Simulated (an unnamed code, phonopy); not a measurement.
# Calculated records

```json
{"subject": "GaSb (F-43m): phonons against volume", "lattice_ang": [[0.0, 3.1069, 3.1069], [3.1069, 0.0, 3.1069], [3.1069, 3.1069, 0.0]], "atoms": [["Ga", 0.0, 0.0, 0.0], ["Sb", 0.25, 0.25, 0.25]], "method": "DFT PBE, scalar-relativistic, plane waves, PAW", "program": "unnamed code and phonopy 4.10.0", "settings_of_one_run": "cutoff 420 eV, 12×12×12 k-mesh, Methfessel-Paxton occupations, smearing width 0.2 eV, 4×4×4 q-mesh", "cost": "14 runs, 33 min in all on 4 threads of Arm Neoverse V2, shared host (the runs of this entry)", "notes": "The database entry behind the starting cell differs from later determinations by our own check (about 0.4 % long). The program’s warnings: phonon interpolation lacks dipole term, phonon interpolation lacks quadrupole term and unresolved pair at count. The fit leaves out the electrons’ free energy, which adds to C_P and to the expansion of a metal at high temperature. This functional closes the gap of a crystal that is a semiconductor, so the runs use smearing; on a Γ-centred mesh partly filled states at the band edge can then soften the optical modes and make the results hang on the k-mesh, which was not tested here.", "results": {"volume_expansion_coefficient_at_300_k": "25.48 1e-6/K", "isothermal_bulk_modulus_at_300_k": "42.44 GPa", "c_p_at_300_k": "24.10 J/mol-atom/K", "grueneisen_parameter_at_300_k": "0.823", "mean_mode_grueneisen_parameter_at_300_k": "0.802"}}
```

[Logs are printed without paths, hosts, clocks, repeated set-up lines and the standing remarks that a program may print on its own settings, such as how far it seeks lower states.]

[Hosts, paths, dates, database ids (printed as entryN), source tags and the programs' standing remarks are cut or masked in the printed files.]

[A step with changed settings may run another functional than the one named; its input shows which.]
